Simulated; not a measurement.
**Quasi-harmonic thermodynamics of CaS (Oldhamite, Fm-3m)**

Wanted: α(T), C_P(T) and B(T) of CaS (Oldhamite) in the quasi-harmonic approximation.

Measurements to reproduce:
- heat capacity C_P per formula unit 47.4 J/mol/K near room temperature (given in “High-Throughput Prediction of Finite-Temperature Properties using the Quasi-Harmonic Approximation”, 2016, arXiv:1603.06924)

Program: an electronic-structure code. Level of theory: DFT LDA, scalar-relativistic, plane waves, PAW, in the first sound run; inputs show where later runs differ. Results are calculated unless marked as measured.

This is a report of a sequence of runs, with most program output left out.

The database entry behind the starting cell differs from later determinations by our own check (0.1 to 0.3 % short, probably kX units), so it need not match the best structure at ambient conditions.

**1. Starting point**

Symmetry: Fm-3m, No. 225, cubic system. The conventional cell has a = 5.686 Å, b = 5.686 Å, c = 5.686 Å, α = 90.00°, β = 90.00°, γ = 90.00°. Nearest to Ca lie 6 S at 2.84 Å. Nearest to S lie 6 Ca at 2.84 Å. Farther neighbours and most contacts between anions are not listed.

**2. Probe on a coarse mesh**

A cheap single point shows whether the cell is a metal or an insulator and how far it is from rest; that sets the k-mesh and the occupations of what follows.

File input.yaml:

```yaml
crystal:
  lattice:
    - [0.0, 2.843, 2.843]
    - [2.843, 0.0, 2.843]
    - [2.843, 2.843, 0.0]
  atoms:
    - { symbol: Ca, position: [0.0, 0.0, 0.0] }
    - { symbol: S, position: [0.5, 0.5, 0.5] }
kpoints:
  mp_grid: { grid: [6, 6, 6] }
hamiltonian:
  xc: lda
scf:
  occupations: { method: gaussian, width: 0.1 }
output:
  forces: true
  stress: true
  eigenvalues: true
```

Started as:

```bash
dft run input.yaml --threads 4 --pin off --max-ram 8192MiB --backend cpu --events-out ev --progress --plain --runs-dir out
```

Run time: 0.48 s. Hardware: 4 threads of Arm Neoverse N1, shared host; peak memory 0.26 GiB; 1.2 s of CPU time.

This step gave:

- pressure: -3.832 GPa
- gap on the k-mesh: 2.139 eV
- volume per atom: 22.98 Å³

The start is under -3.8 GPa at this level and looks like an insulator or semiconductor on this mesh.

**3. Finding the static equilibrium**

Phonons are second derivatives about a minimum, so cell and atoms are relaxed first, inside the symmetry of the start.

input.yaml, the sections that differ from step 2:

```yaml
kpoints:
  mp_grid: { grid: [8, 8, 8] }
scf:
  occupations: { method: gaussian, width: 0.02 }
relax:
  adjacent_minimum: "off"
  f_tol: 0.005
  max_steps: 80
  cell: { stress_tol: 0.05 }
# crystal, hamiltonian, output: as in step 2
```

It took 2.8 s on 4 threads; peak memory 0.3 GiB; 9.1 s of CPU time.

Step by step:

| step | energy less that of the first step (eV) | largest force component (eV/Å) | pressure (GPa) | volume (Å³) |
| --- | --- | --- | --- | --- |
| 1 | 0.0000 | 0.0000 | -3.84 | 45.96 |
| 2 | -0.0236 | 0.0000 | 2.76 | 41.47 |
| 3 | -0.0366 | 0.0000 | -0.26 | 43.23 |
| 4 | -0.0368 | 0.0000 | -0.02 | 43.07 |
| 5* | -0.0367 | 0.0000 | -0.02 | 43.07 |

Relaxation steps marked * repeat the geometry before them on a plane-wave basis chosen anew for their cell, so energy and pressure can jump there.

Forces are held to the 48 operations that the run works with; a distortion that breaks them can't arise in this run.

```
conventional cell, symmetrised  before  after  change
                         a (Å)   5.686  5.564  -2.1 %
                         b (Å)   5.686  5.564  -2.1 %
                         c (Å)   5.686  5.564  -2.1 %
              volume (Å³/atom)   22.98  21.54  -6.3 %
```

The relaxed structure:

```cif
data_structure
_symmetry_space_group_name_H-M 'P 1'
_symmetry_Int_Tables_number 1
_cell_length_a 3.9347
_cell_length_b 3.9347
_cell_length_c 3.9347
_cell_angle_alpha 60.000
_cell_angle_beta 60.000
_cell_angle_gamma 60.000
_cell_volume 43.07
loop_
_atom_site_label
_atom_site_type_symbol
_atom_site_fract_x
_atom_site_fract_y
_atom_site_fract_z
_atom_site_occupancy
Ca1 Ca 0.00000 0.00000 0.00000 1
S2 S 0.50000 0.50000 0.50000 1
```

This step gave:

```
pressure          : -0.01611 GPa
gap on the k-mesh : 1.974 eV
volume per atom   : 21.54 Å³
```

The relaxation ends with a pressure of -0.02 GPa.

**4. Tight relaxation**

The relaxation is repeated with tighter thresholds on force and stress, since phonons are sensitive to what is left; a change of mesh or smearing in the input moves the cell too.

input.yaml, the sections that differ from step 3:

```yaml
crystal:
  lattice:
    - [0.0, 2.7822386682, 2.7822386682]
    - [2.7822386682, 0.0, 2.7822386682]
    - [2.7822386682, 2.7822386682, 0.0]
  atoms:
    - { symbol: Ca, position: [0.0, 0.0, 0.0] }
    - { symbol: S, position: [0.5, 0.5, 0.5] }
scf:
  occupations: { method: fixed }
relax:
  adjacent_minimum: "off"
  f_tol: 0.001
  max_steps: 60
  cell: { stress_tol: 0.01 }
# kpoints, hamiltonian, output: as in step 3
```

Run time: 1.7 s. Hardware: 4 threads; peak memory 0.29 GiB; 5.4 s of CPU time.

Little changed from the start: no atom moved by 0.005 Å and no cell edge by 0.1 %.

This step gave:

```yaml
pressure: 0.009720 GPa
gap_on_the_k_mesh: 1.973 eV
volume_per_atom: 21.53 Å³
```

The residual pressure is 0.0097 GPa, small enough for phonons.

**5. Phonons on strained cells, functional LDA, q-mesh 2×2×2**

Thermal expansion follows from how the free energy of the vibrations (and of the electrons in a metal) changes with strain, so the program makes strained cells, their phonons and a fit in one run.

input.yaml, the sections that differ from step 4:

```yaml
crystal:
  lattice:
    - [0.0, 2.7818840128, 2.7818840128]
    - [2.7818840128, 0.0, 2.7818840128]
    - [2.7818840128, 2.7818840128, 0.0]
  atoms:
    - { symbol: Ca, position: [0.0, 0.0, 0.0] }
    - { symbol: S, position: [0.5, 0.5, 0.5] }
output:
  eigenvalues: true
phonons:
  method: dfpt
  qmesh: [2, 2, 2]
  temperatures: { t_max: 800.0, t_step: 50 }
  thermal_expansion: {}
# kpoints, hamiltonian, scf: as in step 4
# relax: removed
```

The job ended after 2 min (4 threads; peak memory 0.59 GiB).

This step gave:

```yaml
pressure: 0.008660 GPa
volume_expansion_coefficient_at_298_k: 39.94 1e-6/K
c_p_at_298_k: 23.32 J/mol-atom/K
entropy_at_298_k: 27.55 J/mol-atom/K
isothermal_bulk_modulus_at_298_k: 63.62 GPa
grueneisen_parameter_at_298_k: 1.458
volume_at_298_k: 21.83 Å³/atom
principal_linear_expansion_coefficients_at_298_k: 13.31, 13.31, 13.31 1e-6/K
```

Strained cells of the study; zero-point energy where phonons were solved; the pressures are stresses at a fixed cutoff and can carry an offset from the finite basis. Expansion cells, by row:

```
cell  |a| (Å)  |b| (Å)  |c| (Å)  V (Å³/atom)  E - E_lowest (meV/atom)  pressure, compression positive (GPa)  gap (eV)  zero-point energy (meV/atom)
   1    3.934    3.934    3.934        21.53                        0                                 0.002     1.973                             -
   2    3.966    3.966    3.966        22.05                    2.524                                -1.536     2.038                             -
   3    3.903    3.903    3.903        21.02                    2.669                                 1.701     1.904                             -
   4    3.935    3.935    3.935        21.54                        0                                -0.021     1.974                         38.63
   5    3.954    3.954    3.954        21.86                    1.034                                    -1     2.015                         37.76
   6    3.977    3.977    3.977        22.24                    4.703                                -2.063     2.061                         36.74
   7    3.999    3.999    3.999        22.61                    10.41                                -2.983     2.101                          35.8
   8    3.896    3.896    3.896         20.9                    4.099                                  2.13     1.887                             -
   9    3.915    3.915    3.915        21.22                        1                                 1.022     1.932                             -
  10    4.031    4.031    4.031        23.15                    22.75                                -4.227     2.158                             -
```

Quasi-harmonic; a, b, c are the run's own cell vectors. Expansion, by row:

```csv
T (K),a (Å),b (Å),c (Å),alpha (deg),beta (deg),gamma (deg),cell volume (Å³/cell),alpha_a (1e-6/K),alpha_b (1e-6/K),alpha_c (1e-6/K),alpha_V (1e-6/K),C_P (J/mol-atom/K),C_V (J/mol-atom/K),S (J/mol-atom/K),B_T (GPa),B_S (GPa),Grueneisen,extrapolation,fit error (1e-6/K)
0,3.943,3.943,3.943,60,60,60,43.34,0,0,0,0,0,0,0,66.39,66.39,-,0,0
50,3.943,3.943,3.943,60,60,60,43.35,1.57,1.57,1.57,4.72,3.641,3.64,1.165,66.36,66.37,1.122,0,0
100,3.944,3.944,3.944,60,60,60,43.37,6.71,6.71,6.71,20.12,12.88,12.85,6.664,66.02,66.2,1.35,0,0
150,3.945,3.945,3.945,60,60,60,43.43,9.94,9.94,9.94,29.83,18.22,18.11,13.02,65.49,65.9,1.411,0,0
200,3.948,3.948,3.948,60,60,60,43.5,11.66,11.66,11.66,34.98,20.93,20.72,18.68,64.88,65.53,1.435,0,0.01
250,3.95,3.95,3.95,60,60,60,43.58,12.67,12.67,12.67,38.01,22.43,22.12,23.52,64.25,65.13,1.448,0,0.01
298.1,3.953,3.953,3.953,60,60,60,43.66,13.31,13.31,13.31,39.94,23.32,22.92,27.55,63.62,64.72,1.457,0,0.01
300,3.953,3.953,3.953,60,60,60,43.66,13.33,13.33,13.33,40,23.34,22.94,27.7,63.59,64.71,1.458,0,0.01
350,3.955,3.955,3.955,60,60,60,43.75,13.82,13.82,13.82,41.46,23.96,23.46,31.34,62.93,64.27,1.465,0,0.01
400,3.958,3.958,3.958,60,60,60,43.85,14.21,14.21,14.21,42.63,24.4,23.8,34.57,62.26,63.82,1.472,0,0.01
450,3.961,3.961,3.961,60,60,60,43.94,14.54,14.54,14.54,43.63,24.74,24.04,37.47,61.57,63.36,1.478,0,0.01
500,3.964,3.964,3.964,60,60,60,44.04,14.84,14.84,14.84,44.52,25.01,24.21,40.09,60.88,62.89,1.484,0,0.01
550,3.967,3.967,3.967,60,60,60,44.14,15.12,15.12,15.12,45.36,25.25,24.34,42.48,60.18,62.42,1.49,0,0.01
600,3.97,3.97,3.97,60,60,60,44.24,15.39,15.39,15.39,46.16,25.45,24.44,44.69,59.47,61.94,1.496,0,0.01
650,3.973,3.973,3.973,60,60,60,44.34,15.65,15.65,15.65,46.95,25.64,24.52,46.73,58.76,61.45,1.502,0,0.01
700,3.976,3.976,3.976,60,60,60,44.45,15.91,15.91,15.91,47.73,25.82,24.58,48.64,58.03,60.96,1.508,0,0.01
750,3.979,3.979,3.979,60,60,60,44.55,16.17,16.17,16.17,48.52,25.98,24.63,50.43,57.3,60.46,1.514,0,0.02
800,3.982,3.982,3.982,60,60,60,44.66,16.44,16.44,16.44,49.32,26.15,24.67,52.11,56.56,59.95,1.521,0,0.03
```

Table of expansion coefficient by temperature; values in 1e-6/K:

```csv
temperature (K),volume,principal 1
0,0,0
50,4.72,1.57
100,20.1,6.71
150,29.8,9.94
200,35.0,11.7
250,38.0,12.7
298,39.9,13.3
300,40,13.3
350,41.5,13.8
400,42.6,14.2
450,43.6,14.5
500,44.5,14.8
550,45.4,15.1
600,46.2,15.4
650,47.0,15.7
700,47.7,15.9
750,48.5,16.2
800,49.3,16.4
```

At 298 K the volume expansion is 39.9 × 10⁻⁶/K and B_T is 63.6 GPa. The log warns that this q-mesh is too narrow, so the figure can be far off. The program raised the cutoff to 487.2 eV by itself: with no cutoff typed, the study takes about 1.16 times the default for its relaxations and scales it with the volume for the phonons.

**6. The quasi-harmonic study, q-mesh 4×4×4**

input.yaml, as its differences from that of step 5:

```diff
@@ -18,3 +18,3 @@
   method: dfpt
-  qmesh: [2, 2, 2]
+  qmesh: [4, 4, 4]
   temperatures: { t_max: 800.0, t_step: 50 }
```

It took 9.7 min on 4 threads; peak memory 1 GiB; 37 min of CPU time.

Numbers from this step:

| Quantity | Value |
| --- | --- |
| volume expansion coefficient at 298 K | 39.84 1e-6/K |
| C_P at 298 K | 23.31 J/mol-atom/K |
| entropy at 298 K | 27.60 J/mol-atom/K |
| isothermal bulk modulus at 298 K | 63.57 GPa |
| Grüneisen parameter at 298 K | 1.453 |
| principal linear expansion coefficients at 298 K | 13.28, 13.28, 13.28 1e-6/K |

Strained cells of the study; zero-point energy where phonons were solved; the pressures are stresses at a fixed cutoff and can carry an offset from the finite basis. Expansion cells, by row:

```csv
cell,|a| (Å),|b| (Å),|c| (Å),V (Å³/atom),E - E_lowest (meV/atom),"pressure, compression positive (GPa)",gap (eV),zero-point energy (meV/atom)
1,3.934,3.934,3.934,21.53,0,0.002,1.973,-
2,3.966,3.966,3.966,22.05,2.524,-1.536,2.038,-
3,3.903,3.903,3.903,21.02,2.669,1.701,1.904,-
4,3.935,3.935,3.935,21.54,0,-0.021,1.974,38.66
5,3.954,3.954,3.954,21.86,1.034,-1,2.015,37.79
6,3.977,3.977,3.977,22.24,4.671,-2.057,2.06,36.78
7,3.999,3.999,3.999,22.6,10.35,-2.974,2.101,35.84
8,3.896,3.896,3.896,20.9,4.099,2.13,1.887,-
9,3.915,3.915,3.915,21.22,1,1.022,1.932,-
10,4.031,4.031,4.031,23.15,22.64,-4.219,2.157,-
```

Quasi-harmonic; a, b, c are the run's own cell vectors. Expansion, by row:

```
T (K)  a (Å)  b (Å)  c (Å)  alpha (deg)  beta (deg)  gamma (deg)  cell volume (Å³/cell)  alpha_a (1e-6/K)  alpha_b (1e-6/K)  alpha_c (1e-6/K)  alpha_V (1e-6/K)  C_P (J/mol-atom/K)  C_V (J/mol-atom/K)  S (J/mol-atom/K)  B_T (GPa)  B_S (GPa)  Grueneisen  extrapolation  fit error (1e-6/K)
    0  3.943  3.943  3.943           60          60           60                  43.34                 0                 0                 0                 0                   0                   0                 0      66.39      66.39           -              0                   0
   50  3.943  3.943  3.943           60          60           60                  43.35              1.55              1.55              1.55              4.65               3.686               3.686             1.227      66.35      66.37       1.093              0                   0
  100  3.944  3.944  3.944           60          60           60                  43.37              6.66              6.66              6.66             19.98               12.87               12.83             6.731      66.01      66.19       1.342              0                   0
  150  3.945  3.945  3.945           60          60           60                  43.43               9.9               9.9               9.9             29.69                18.2               18.09             13.08      65.47      65.88       1.405              0                   0
  200  3.948  3.948  3.948           60          60           60                   43.5             11.62             11.62             11.62             34.86               20.91               20.71             18.73      64.85       65.5        1.43              0                0.01
  250   3.95   3.95   3.95           60          60           60                  43.58             12.63             12.63             12.63             37.89               22.42               22.11             23.57      64.21      65.09       1.444              0                0.01
298.1  3.952  3.952  3.952           60          60           60                  43.66             13.28             13.28             13.28             39.84               23.31               22.91              27.6      63.57      64.67       1.453              0                0.01
  300  3.953  3.953  3.953           60          60           60                  43.66              13.3              13.3              13.3              39.9               23.34               22.94             27.75      63.55      64.66       1.453              0                0.01
  350  3.955  3.955  3.955           60          60           60                  43.75             13.79             13.79             13.79             41.37               23.95               23.45             31.39      62.88      64.21       1.461              0                0.01
  400  3.958  3.958  3.958           60          60           60                  43.84             14.18             14.18             14.18             42.55               24.39                23.8             34.62      62.19      63.75       1.468              0                0.01
  450  3.961  3.961  3.961           60          60           60                  43.94             14.52             14.52             14.52             43.56               24.73               24.04             37.52       61.5      63.28       1.475              0                0.01
  500  3.964  3.964  3.964           60          60           60                  44.04             14.82             14.82             14.82             44.47               25.01               24.21             40.14       60.8       62.8       1.481              0                0.01
  550  3.967  3.967  3.967           60          60           60                  44.13             15.11             15.11             15.11             45.33               25.24               24.34             42.53      60.09      62.32       1.487              0                0.01
  600   3.97   3.97   3.97           60          60           60                  44.24             15.38             15.38             15.38             46.14               25.45               24.44             44.74      59.37      61.83       1.493              0                0.01
  650  3.973  3.973  3.973           60          60           60                  44.34             15.65             15.65             15.65             46.95               25.64               24.51             46.78      58.65      61.33       1.499              0                0.01
  700  3.976  3.976  3.976           60          60           60                  44.44             15.92             15.92             15.92             47.75               25.81               24.57             48.69      57.91      60.83       1.506              0                0.01
  750  3.979  3.979  3.979           60          60           60                  44.55             16.18             16.18             16.18             48.55               25.98               24.62             50.47      57.17      60.32       1.512              0                0.02
  800  3.982  3.982  3.982           60          60           60                  44.66             16.46             16.46             16.46             49.37               26.14               24.66             52.16      56.42       59.8       1.519              0                0.03
```

The expansion coefficient by temperature; values in 1e-6/K:

```csv
temperature (K),volume,principal 1
0,0,0
50,4.65,1.55
100,20.0,6.66
150,29.7,9.9
200,34.9,11.6
250,37.9,12.6
298,39.8,13.3
300,39.9,13.3
350,41.4,13.8
400,42.5,14.2
450,43.6,14.5
500,44.5,14.8
550,45.3,15.1
600,46.1,15.4
650,47.0,15.7
700,47.8,15.9
750,48.5,16.2
800,49.4,16.5
```

Changing the q-mesh (2×2×2 → 4×4×4) takes the volume expansion at 298 K from 39.9 to 39.8 × 10⁻⁶/K and B_T from 63.6 to 63.6 GPa.

[end of part 1 of 2]

[Logs are printed without paths, hosts, clocks, repeated set-up lines and the standing remarks that a program may print on its own settings, such as how far it seeks lower states.]

[Hosts, paths, dates, database ids (printed as entryN), source tags and the programs' standing remarks are cut or masked in the printed files.]

[A step with changed settings may run another functional than the one named; its input shows which.]
